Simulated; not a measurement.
**Charge state 0 of V_Th in ThSiO4 (I4_1/amd)**

How does the lattice of ThSiO4 (I4_1/amd) respond to V_Th at charge 0, and which states lie at the filling edge? The model is a cell of 96 host atoms with 1 Th taken out.

Program: an electronic-structure code. Level of theory: plane-wave PAW DFT, PBEsol; relaxation and single points of a defect supercell. Results are calculated unless marked as measured.

### Step 1. Set-up

The cell holds 95 atoms: 15 Th, 16 Si and 64 O. Its edges and angles: a = 11.891 Å, b = 11.891 Å, c = 11.891 Å, α = 106.3°, β = 106.3°, γ = 116.0°. It derives from ThSiO4 (space group I4_1/amd). Nearest the centre at fractional (0.750, 0.750, 0.500): O94 at 2.36 Å, O79 at 2.36 Å, O89 at 2.36 Å, O82 at 2.36 Å, O56 at 2.45 Å, O48 at 2.45 Å, O88 at 2.45 Å, O81 at 2.45 Å.

Screening for the image-charge correction: ε∞ = (3.70, 3.70, 3.93), ε0 = (13.49, 13.49, 12.00), from a response run on this crystal (DFPT, PBEsol) at that run's own cell.

The cell's shortest repeat is 11.9 Å.

The run is spin-polarised, with the moment locked to 4 μB.

### Step 2. Geometry, PBEsol

Each atom starts 0.05 Å or so off its site in a random direction: a symmetric start keeps its symmetry, and would miss off-centre moves and Jahn–Teller distortions. Forces are taken at the zone centre alone. The moment is locked at 4 μB to get this spin state; other moments, where tried, are runs of their own.

The input, q0_M4.relax/input.yaml:

```yaml
crystal:
  lattice:
    - [-3.56516472, 3.56516472, 3.15100378]
    - [3.56516472, -3.56516472, 3.15100378]
    - [3.56516472, 3.56516472, -3.15100378]
  atoms:
    - { symbol: Th, position: [0.5, 0.5, 0.0] }
    - { symbol: Th, position: [0.25, 0.75, 0.5] }
    - { symbol: Si, position: [0.0, 0.0, 0.0] }
    - { symbol: Si, position: [0.75, 0.25, 0.5] }
    - { symbol: O, position: [0.166937, 0.344175, 0.177237] }
    - { symbol: O, position: [0.7397, 0.416937, 0.322763] }
    - { symbol: O, position: [0.094175, 0.416937, 0.677237] }
    - { symbol: O, position: [0.166937, 0.9897, 0.822763] }
    - { symbol: O, position: [0.655825, 0.833063, 0.822763] }
    - { symbol: O, position: [0.583063, 0.2603, 0.677237] }
    - { symbol: O, position: [0.583063, 0.905825, 0.322763] }
    - { symbol: O, position: [0.0103, 0.833063, 0.177237] }
  supercell: [2, 2, 2]
  defects: [{ vacancy: 84 }]
basis:
  ecutwfc: 420
  xc_grid: 2
hamiltonian:
  xc: pbesol
  pseudopotentials: { kind: paw, paw: { folder: soft_1 }, xc_functional: pbe }
kpoints:
  mp_grid: { grid: [1, 1, 1] }
magnetization:
  spin_polarized: true
  initial_magnetization: 4
  spin_locking: { lock_magnetization: hard }
scf:
  occupations: { method: fixed }
  max_iter: 60
output:
  forces: true
  charged_corrections:
    epsilon: [3.7, 3.7, 3.93]
    static_epsilon: [13.49, 13.49, 12.0]
    defect_position: [0.75, 0.75, 0.5]
relax:
  f_tol: 0.02
  max_steps: 60
  random_displacement: { amplitude: 0.05, seed: 3250 }
checkpoint:
  write: "../q0_M4.relax.run"
  compress: false
  write_wavefunctions: true
  write_every: 100000
```

Started as:

```bash
$ dft run input.yaml --threads 4 --pin off --max-ram 17899MiB --backend cpu --events-out ev --progress --plain --runs-dir out
```

Numbers of over 12 decimals in the logs are rounded to 6 here.

The log of the run:

```text
[... repeated set-up lines and file paths are left out, and long positions are rounded to six places ...]
Engine: dft, aarch64-unknown-linux-gnu
Pseudopotentials: kind: paw
Pseudopotential: Th, paw, valence charge 12, recommended cutoff 420 eV (normal), soft_1/Th.paw
Pseudopotential: Si, paw, valence charge 4, recommended cutoff 420 eV (normal), soft_1/Si.paw
Pseudopotential: O, paw, valence charge 6, recommended cutoff 420 eV (normal), soft_1/O.paw
Functional definition: PBEsol
  exchange = pbesol_x
  correlation = pbesol_c
Crystal: 95 atoms, lattice volume = 1281.617 Å³
Basis set: ecut = 420 eV, 25017 PW (Γ), exchange–correlation on 160×160×160 points (8 copies of the dense FFT grid, shifted against one another)
Bands: 411, of which v1, the nominal top of the filled ones, is band 314 counted from 1 (313 counted from 0)
Symmetry: 1 space group operations
k-points: 1
Non-local potential: Th, projectors of the file, l = 0: 3, l = 1: 2, l = 2: 2, l = 3: 3
Non-local potential: Si, projectors of the file, l = 0: 2, l = 1: 2, l = 2: 1
Non-local potential: O, projectors of the file, l = 0: 2, l = 1: 2, l = 2: 1
PAW form: soft (Blöchl's): semilocal exchange-correlation on the pseudo side does not see the compensation charge
PAW frozen core: Th, regenerated for the run's functional, and the local potential with it (the file was generated under x = pbe(κ = 0.804, μ = 0.219515), c = pbe(β = 0.066725))
PAW frozen core: Si, regenerated for the run's functional, and the local potential with it (the file was generated under x = pbe(κ = 0.804, μ = 0.219515), c = pbe(β = 0.066725))
PAW frozen core: O, regenerated for the run's functional, and the local potential with it (the file was generated under x = pbe(κ = 0.804, μ = 0.219515), c = pbe(β = 0.066725))
PAW one-centre angular grid: Th, 590 points (default); XC on 64 Gauss nodes
PAW one-centre angular grid: Si, 110 points (default); XC on 64 Gauss nodes
PAW one-centre angular grid: O, 110 points (default); XC on 64 Gauss nodes
Initial density: superposition of atomic densities (chi_scale 0.1, normalization cell, long waves kept (reshape's long-wave potential 0.48 eV rms))
Starting moments: Σ|m| = 4 μB on 95 of 95 sites
Initial wavefunctions: pseudopotential atomic-orbital guess
Functional: x = pbesol(κ = 0.804, μ = 0.123457), c = pbesol(β = 0.046)
SCF iter   1: F=—  HF=-241934.388376 eV  |F-HF|=—  |Δ(HF+E_count)|=         —  Δρ=4.82e-2 (↑3.34e-2 ↓4.82e-2)  dr2=1.40e2  dr2_m=2.98e0  M=4.000 μB ∫|m|=4.232 μB  β_m=0.30  ethr=3.10e-3  ⟨swp⟩=4.0  Hψ=2678  notcnv=0  defer=170
preconditioner: auto → Resta (q_TF=auto, 2.422 Å⁻¹)  ε∞=5.8  [insulator: Δε(μ)=0.081 eV  Ē_g=11.602 eV  n_scr=296 (ndim 8)  ℏωp=25.4 eV  f_vac=0.003  ε∞_Penn≈5.8]
spin=Collinear: Resta preconditioning applied to the charge; magnetization (m = ρ↑ − ρ↓) channel mixes plain (no charge-response kernel on spin).
SCF iter   2: F=—  HF=-241918.977279 eV  |F-HF|=—  |Δ(HF+E_count)|=    1.54e1  Δρ=4.06e-2 (↑2.47e-2 ↓4.06e-2)  dr2=7.77e1  dr2_m=2.84e0  M=4.000 μB ∫|m|=4.294 μB  β_m=0.38  ethr=3.10e-3  ⟨swp⟩=3.0  Hψ=1387  notcnv=0  defer=182
SCF iter   3: F=—  HF=-241912.078912 eV  |F-HF|=—  |Δ(HF+E_count)|=    6.90e0  Δρ=3.59e-2 (↑1.82e-2 ↓3.59e-2)  dr2=4.86e1  dr2_m=2.38e0  M=4.000 μB ∫|m|=4.311 μB  β_m=0.40  ethr=3.10e-3  ⟨swp⟩=3.0  Hψ=1400  notcnv=0  defer=181
SCF iter   4: F=—  HF=-241907.136330 eV  |F-HF|=—  |Δ(HF+E_count)|=    4.94e0  Δρ=3.11e-2 (↑9.39e-3 ↓3.11e-2)  dr2=2.77e1  dr2_m=1.98e0  M=4.000 μB ∫|m|=4.386 μB  β_m=0.35  ethr=3.10e-3  ⟨swp⟩=4.5  Hψ=1171  notcnv=0  defer=187
SCF iter   5: F=—  HF=-241904.732180 eV  |F-HF|=—  |Δ(HF+E_count)|=    2.40e0  Δρ=1.61e-2 (↑5.87e-3 ↓1.61e-2)  dr2=7.20e0  dr2_m=6.41e-1  M=4.000 μB ∫|m|=4.273 μB  β_m=0.41  ethr=3.10e-3  ⟨swp⟩=3.0  Hψ=1337  notcnv=0  defer=185
SCF iter   6: F=—  HF=-241904.754196 eV  |F-HF|=—  |Δ(HF+E_count)|=   2.20e-2  Δρ=2.25e-2 (↑4.08e-3 ↓2.25e-2)  dr2=1.32e1  dr2_m=1.20e0  M=4.000 μB ∫|m|=4.395 μB  β_m=0.33  ethr=1.15e-3  ⟨swp⟩=3.5  Hψ=1223  notcnv=0  defer=187
SCF iter   7: F=—  HF=-241904.386954 eV  |F-HF|=—  |Δ(HF+E_count)|=   3.67e-1  Δρ=1.26e-2 (↑2.57e-3 ↓1.26e-2)  dr2=3.75e0  dr2_m=4.52e-1  M=4.000 μB ∫|m|=4.309 μB  β_m=0.35  ethr=1.15e-3  ⟨swp⟩=2.0  Hψ=672  notcnv=0  defer=184
SCF iter   8: F=—  HF=-241904.436525 eV  |F-HF|=—  |Δ(HF+E_count)|=   4.96e-2  Δρ=9.21e-3 (↑2.03e-3 ↓9.21e-3)  dr2=1.95e0  dr2_m=2.15e-1  M=4.000 μB ∫|m|=4.316 μB  β_m=0.30  ethr=5.97e-4  ⟨swp⟩=3.0  Hψ=791  notcnv=0  defer=187
SCF iter   9: F=—  HF=-241904.407897 eV  |F-HF|=—  |Δ(HF+E_count)|=   2.86e-2  Δρ=7.44e-3 (↑1.23e-3 ↓7.44e-3)  dr2=1.18e0  dr2_m=1.49e-1  M=4.000 μB ∫|m|=4.336 μB  β_m=0.32  ethr=3.11e-4  ⟨swp⟩=2.0  Hψ=671  notcnv=0  defer=189
SCF iter  10: F=—  HF=-241904.398701 eV  |F-HF|=—  |Δ(HF+E_count)|=   9.20e-3  Δρ=5.36e-3 (↑8.48e-4 ↓5.36e-3)  dr2=6.65e-1  dr2_m=8.01e-2  M=4.000 μB ∫|m|=4.345 μB  β_m=0.35  ethr=1.88e-4  ⟨swp⟩=1.5  Hψ=745  notcnv=0  defer=189
SCF iter  11: F=—  HF=-241904.413085 eV  |F-HF|=—  |Δ(HF+E_count)|=   1.44e-2  Δρ=5.76e-3 (↑7.10e-4 ↓5.76e-3)  dr2=6.56e-1  dr2_m=9.22e-2  M=4.000 μB ∫|m|=4.360 μB  β_m=0.27  ethr=1.06e-4  ⟨swp⟩=2.0  Hψ=653  notcnv=0  defer=187
SCF iter  12: F=—  HF=-241904.400094 eV  |F-HF|=—  |Δ(HF+E_count)|=   1.30e-2  Δρ=1.76e-3 (↑5.37e-4 ↓1.76e-3)  dr2=6.26e-2  dr2_m=8.03e-3  M=4.000 μB ∫|m|=4.348 μB  β_m=0.30  ethr=1.04e-4  ⟨swp⟩=1.5  Hψ=646  notcnv=0  defer=184
SCF iter  13: F=—  HF=-241904.402747 eV  |F-HF|=—  |Δ(HF+E_count)|=   2.65e-3  Δρ=7.71e-4 (↑3.44e-4 ↓7.71e-4)  dr2=1.01e-2  dr2_m=2.14e-3  M=4.000 μB ∫|m|=4.351 μB  β_m=0.44  ethr=9.97e-6  ⟨swp⟩=3.0  Hψ=886  notcnv=0  defer=190
SCF iter  14: F=—  HF=-241904.406456 eV  |F-HF|=—  |Δ(HF+E_count)|=   3.71e-3  Δρ=6.44e-4 (↑1.80e-4 ↓6.44e-4)  dr2=8.96e-3  dr2_m=1.13e-3  M=4.000 μB ∫|m|=4.353 μB  β_m=0.41  ethr=1.61e-6  ⟨swp⟩=2.0  Hψ=1146  notcnv=0  defer=190
SCF iter  15: F=—  HF=-241904.408446 eV  |F-HF|=—  |Δ(HF+E_count)|=   1.99e-3  Δρ=4.51e-4 (↑1.20e-4 ↓4.51e-4)  dr2=4.56e-3  dr2_m=5.54e-4  M=4.000 μB ∫|m|=4.353 μB  β_m=0.37  ethr=1.43e-6  ⟨swp⟩=2.0  Hψ=1308  notcnv=0  defer=190
SCF iter  16: F=—  HF=-241904.408401 eV  |F-HF|=—  |Δ(HF+E_count)|=   4.46e-5  Δρ=2.53e-4 (↑7.95e-5 ↓2.53e-4)  dr2=1.64e-3  dr2_m=1.68e-4  M=4.000 μB ∫|m|=4.352 μB  β_m=0.35  ethr=7.26e-7  ⟨swp⟩=2.0  Hψ=696  notcnv=0  defer=190
SCF iter  17: F=—  HF=-241904.408448 eV  |F-HF|=—  |Δ(HF+E_count)|=   4.69e-5  Δρ=2.29e-4 (↑6.31e-5 ↓2.29e-4)  dr2=1.15e-3  dr2_m=1.50e-4  M=4.000 μB ∫|m|=4.352 μB  β_m=0.34  ethr=2.62e-7  ⟨swp⟩=2.0  Hψ=901  notcnv=0  defer=190
[...]
SCF 1 converged in 25 iterations: F = -241904.408466 eV  dr2 = 3.57e-6
  greatest PAW one-centre occupation: 0.981 electrons in one spin orbital (limit 2), on the Th atom at site 73 (counted from 0), in its partial waves of l = 0
relax step   1: F+E_penalty+E_count = -241904.40846617 eV  Δ(F+E_penalty+E_count) = +0.000e0 eV  max|allowed force component| = 2.841e0 eV/Å  Δτ_max = 0.0000 Å  (25 SCF iters, dr2 threshold 1.00e-5 eV, accepted)
[... the SCF cycles and remarks between the steps are left out from here to the last step ...]
relax step   2: F+E_penalty+E_count = -241906.33743571 eV  Δ(F+E_penalty+E_count) = -1.929e0 eV  max|allowed force component| = 2.280e0 eV/Å  Δτ_max = 0.1900 Å  (18 SCF iters, dr2 threshold 1.00e-4 eV, accepted)
relax step   3: F+E_penalty+E_count = -241907.28167341 eV  Δ(F+E_penalty+E_count) = -9.442e-1 eV  max|allowed force component| = 5.125e-1 eV/Å  Δτ_max = 0.2000 Å  (18 SCF iters, dr2 threshold 1.00e-4 eV, accepted)
relax step   4: F+E_penalty+E_count = -241907.48071184 eV  Δ(F+E_penalty+E_count) = -1.990e-1 eV  max|allowed force component| = 9.004e-2 eV/Å  Δτ_max = 0.1092 Å  (21 SCF iters, dr2 threshold 1.64e-5 eV, accepted)
relax step   5: F+E_penalty+E_count = -241907.48965239 eV  Δ(F+E_penalty+E_count) = -8.941e-3 eV  max|allowed force component| = 4.141e-2 eV/Å  Δτ_max = 0.0390 Å  (21 SCF iters, dr2 threshold 5.07e-7 eV, accepted)
relax step   6: F+E_penalty+E_count = -241907.49215050 eV  Δ(F+E_penalty+E_count) = -2.498e-3 eV  max|allowed force component| = 2.917e-2 eV/Å  Δτ_max = 0.0270 Å  (23 SCF iters, accepted)
relax step   7: F+E_penalty+E_count = -241907.49319643 eV  Δ(F+E_penalty+E_count) = -1.046e-3 eV  max|allowed force component| = 2.473e-2 eV/Å  Δτ_max = 0.0144 Å  (18 SCF iters, accepted)
relax step   8: F+E_penalty+E_count = -241907.49341193 eV  Δ(F+E_penalty+E_count) = -2.155e-4 eV  max|allowed force component| = 2.376e-2 eV/Å  Δτ_max = 0.0039 Å  (16 SCF iters, accepted)
relax step   9: F+E_penalty+E_count = -241907.49367641 eV  Δ(F+E_penalty+E_count) = -2.645e-4 eV  max|allowed force component| = 1.816e-2 eV/Å  Δτ_max = 0.0077 Å  (16 SCF iters, dr2 threshold 4.06e-7 eV, accepted)
iter 1 solved again at ethr=8.96e-12 eV; its pass at ethr=3.10e-3 eV (dr2=5.62e-8 eV) is discarded
SCF iter   1: F=—  HF=-241907.493676 eV  |F-HF|=—  |Δ(HF+E_count)|=         —  Δρ=1.73e-6 (↑4.42e-7 ↓1.73e-6)  dr2=5.90e-8  dr2_m=9.54e-9  M=4.000 μB ∫|m|=4.392 μB  β_m=0.30  ethr=8.96e-12  ⟨swp⟩=1.0  Hψ=1860  notcnv=0  defer=180
SCF iter   2: F=—  HF=-241907.493676 eV  |F-HF|=—  |Δ(HF+E_count)|=   3.79e-8  Δρ=1.30e-5 (↑4.70e-7 ↓1.30e-5)  dr2=3.53e-6  dr2_m=4.81e-7  M=4.000 μB ∫|m|=4.392 μB  β_m=0.17  ethr=8.96e-12  ⟨swp⟩=3.0  Hψ=1820  notcnv=0  recentre
SCF iter   3: F=—  HF=-241907.493676 eV  |F-HF|=—  |Δ(HF+E_count)|=   3.39e-8  Δρ=2.40e-6 (↑3.92e-7 ↓2.40e-6)  dr2=1.25e-7  dr2_m=1.68e-8  M=4.000 μB ∫|m|=4.392 μB  β_m=0.14  ethr=8.96e-12  ⟨swp⟩=2.0  Hψ=922  notcnv=0  defer=180
iter 4 did not close the SCF: its close was put off for a magnetic moment that had not settled (scf_convergence_deferred on its scf_iter line)
SCF iter   4: F=-241907.493676 eV  HF=-241907.493676 eV  |F-HF|=4.37e-9  |Δ(HF+E_count)|=   1.98e-9  Δρ=9.79e-7 (↑3.24e-7 ↓9.79e-7)  dr2=1.65e-8  dr2_m=3.42e-9  M=4.000 μB ∫|m|=4.392 μB  β_m=0.14  ethr=8.96e-12  ⟨swp⟩=1.5  Hψ=1473  notcnv=0
SCF iter   5: F=-241907.493676 eV  HF=-241907.493676 eV  |F-HF|=3.58e-9  |Δ(HF+E_count)|=   7.74e-9  Δρ=3.36e-7 (↑1.85e-7 ↓3.36e-7)  dr2=4.06e-9  dr2_m=3.06e-10  M=4.000 μB ∫|m|=4.392 μB  ethr=2.63e-12  ⟨swp⟩=1.0  Hψ=1729  notcnv=0
SCF 10 converged in 5 iterations: F = -241907.493676 eV  dr2 = 4.06e-9
relax step  10: F+E_penalty+E_count = -241907.49367645 eV  Δ(F+E_penalty+E_count) = -4.095e-8 eV  max|allowed force component| = 1.823e-2 eV/Å  Δτ_max = 0.0000 Å  (5 SCF iters, accepted)
NSCF: frozen V_eff on 1 k-points
the band table was solved once a step of the walk had ended and its energy, with any forces and stress, was formed, with the checks that follow a solve (3791 applications of the Hamiltonian). They found nothing against the state; [...]
SCF converged after 5 iterations
Magnetization: 4.0000 μB (316.0000 up, 312.0000 down)
Absolute magnetization: 4.3973 μB (∫|ρ↑−ρ↓|, with the PAW one-centre terms)
Spin contamination: 0.0075 ħ² per cell (⟨S²⟩ above its minimum at these occupations)
Per-site moments (μB) at R_I (Å): [(0.00037766, 0.967269), (0.00119583, 0.969112), (-0.000469832, 0.676301), [... 92 left out ...]
Free energy (F): -241907.493676 eV
Harris-Foulkes:  -241907.493676 eV  (|F-HF|=3.58e-9)
Internal energy: -241907.493676 eV  (E = F + TS)
E sigma→0 (E₀):  -241907.493676 eV
Fermi energy:    7.110742 (↑ 6.994600, ↓ 7.110742) eV
--- Per-component energies (eV) ---
  E_band       = -1073.352920
  E_kinetic    = 14946.998270
  E_local      = -31496.188359  (includes V_loc(G=0)·N_el)
  E_nonlocal   = 5973.186992
  E_hartree    = 11177.445808
  E_xc         = -14372.557011
  E_vxc        = -9315.196075  (∫ρ·V_xc dr)
  E_paw        = -193111.361201  (= ΣΔE_a)
  E_vpaw       = -3537.094692  (= ΣTr[D̂ρ^β])
  E_aug_tail   = 0.050233  (compensation charges beyond the density's cutoff)
  E_ewald      = -35029.888408
  E_core_change = 4.819999  (= ΣΔE_core)
  E_smearing   = -0.000000  (= −TS)
  E_closure    = 0.000000  (closes the sum)
  Σ components = -241907.493676   (vs F -241907.493676, Δ=0.00e0)
--- Forces (eV/Å), atoms counted from 1 ---
  atom   1  Th     0.00263388     0.00569777     0.00094259
  atom   2  Th    -0.00415183    -0.00507704    -0.00115799
  [... 12 atoms left out ...]
  atom  15  Si    -0.00363038     0.00082617     0.00909086
  [... 32 atoms left out ...]
  atom  48  O      0.00278462    -0.00669633    -0.00169693
  [... 7 atoms left out ...]
  atom  56  O      0.00129682    -0.00002506    -0.00633998
  [... 22 atoms left out ...]
  atom  79  O     -0.00211091     0.01239203    -0.00034421
  [... 1 atom left out ...]
  atom  81  O      0.00083359     0.00329757     0.00192281
  atom  82  O      0.01317827     0.00088317    -0.00484713
  [... 3 atoms left out ...]
  atom  86  Si    -0.00040908    -0.00198729    -0.00577392
  [... 1 atom left out ...]
  atom  88  O     -0.00589734     0.00190031    -0.00184230
  atom  89  O     -0.00153627     0.00284353     0.00749732
  [... 4 atoms left out ...]
  atom  94  O      0.00670836    -0.00051638    -0.00988010
  [... 1 atom left out ...]
  max |Σ_I F_I| component: 1.36e-5 eV/Å
--- Band table (eV) ---
  k-point 0 ↑: bands = ["-29.4963", "-29.4842", "-29.4770", "-29.4727", [... 403 left out ...] "13.2448", "13.2626", "13.2670", "13.2861"]
  k-point 0 ↓: bands = ["-29.4950", "-29.4833", "-29.4761", "-29.4697", [... 403 left out ...] "13.2588", "13.2762", "13.2813", "13.2931"]
--- Relaxed structure (10 steps of the walk, 10 accepted, 0 SCFs on fresh bases) ---
  F+E_penalty+E_count = -241907.49367645 eV   max|allowed force component| = 1.823e-2 eV/Å
  atoms:
    - { symbol: Th, position: [0.249912, 0.249856, -6.2756616325856365e-6] }
    - { symbol: Th, position: [0.121974, 0.372801, 0.250048] }
    [... 12 atoms left out ...]
    - { symbol: Si, position: [0.000545, 0.001106, 0.500705] }
    [... 32 atoms left out ...]
    - { symbol: O, position: [0.019467, 0.928331, 0.593977] }
    [... 7 atoms left out ...]
    - { symbol: O, position: [0.571333, 0.481659, 0.406673] }
    [... 22 atoms left out ...]
    - { symbol: O, position: [0.536104, 0.706862, 0.331189] }
    [... 1 atom left out ...]
    - { symbol: O, position: [0.834258, 0.925273, 0.406542] }
    - { symbol: O, position: [0.793800, 0.624673, 0.331091] }
    [... 3 atoms left out ...]
    - { symbol: Si, position: [0.498984, 0.499779, 0.500678] }
    [... 1 atom left out ...]
    - { symbol: O, position: [0.573496, 0.665919, 0.593797] }
    - { symbol: O, position: [0.873862, 0.706972, 0.670474] }
    [... 4 atoms left out ...]
    - { symbol: O, position: [0.795589, 0.963626, 0.670388] }
    [... 1 atom left out ...]
```

Wall time 6.2 min (4 threads of Arm Neoverse V2, shared host); peak memory 3.1 GiB; 24 min of CPU time.

The steps of the relaxation:

| step | energy less that of the first step (eV) | largest force component (eV/Å) |
| --- | --- | --- |
| 1 | 0.0000 | 2.8407 |
| 2 | -1.9290 | 2.2805 |
| 3 | -2.8732 | 0.5125 |
| 4 | -3.0722 | 0.0900 |
| 5 | -3.0812 | 0.0414 |
| 6 | -3.0837 | 0.0292 |
| 7 | -3.0847 | 0.0247 |
| 8 | -3.0849 | 0.0238 |
| 9 | -3.0852 | 0.0182 |
| 10 | -3.0852 | 0.0182 |

The atoms that moved most (Å, from the sites as typed, ahead of the random displacement, the mean shift of all atoms taken out):

| atom | dx | dy | dz | length |
| --- | --- | --- | --- | --- |
| O48 | 0.013 | 0.059 | 0.134 | 0.147 |
| O88 | 0.057 | 0.013 | -0.131 | 0.144 |
| O81 | -0.024 | -0.049 | 0.129 | 0.140 |
| O56 | -0.048 | -0.023 | -0.127 | 0.137 |
| Th50 | 0.105 | -0.006 | 0.066 | 0.124 |
| Th74 | -0.005 | 0.105 | -0.065 | 0.124 |
| Th85 | -0.104 | 0.002 | 0.065 | 0.122 |
| Th38 | 0.002 | -0.104 | -0.064 | 0.122 |

The largest force component ends at 0.0182 eV/Å, within the tolerance of 0.02 eV/Å. The energy fell by 3.09 eV, counted from the randomly displaced start.

Neighbours of the ideal centre at the end:

| atom | distance (Å) |
| --- | --- |
| O89 | 2.471 |
| O82 | 2.472 |
| O94 | 2.477 |
| O79 | 2.484 |
| O56 | 2.583 |
| O81 | 2.584 |
| O48 | 2.591 |
| O88 | 2.598 |

(Continued in part 2 of 2.)

[Logs are printed without paths, hosts, clocks, repeated set-up lines and the standing remarks that a program may print on its own settings, such as how far it seeks lower states.]

[Hosts, paths, dates, database ids (printed as entryN), source tags and the programs' standing remarks are cut or masked in the printed files.]

[A defect's name tells the site on which it was built; relaxed atoms can leave that site.]

[For some hosts the program warned that the k-mesh of the response run may be too coarse for force constants and the static dielectric constant; such warnings are not shown here.]
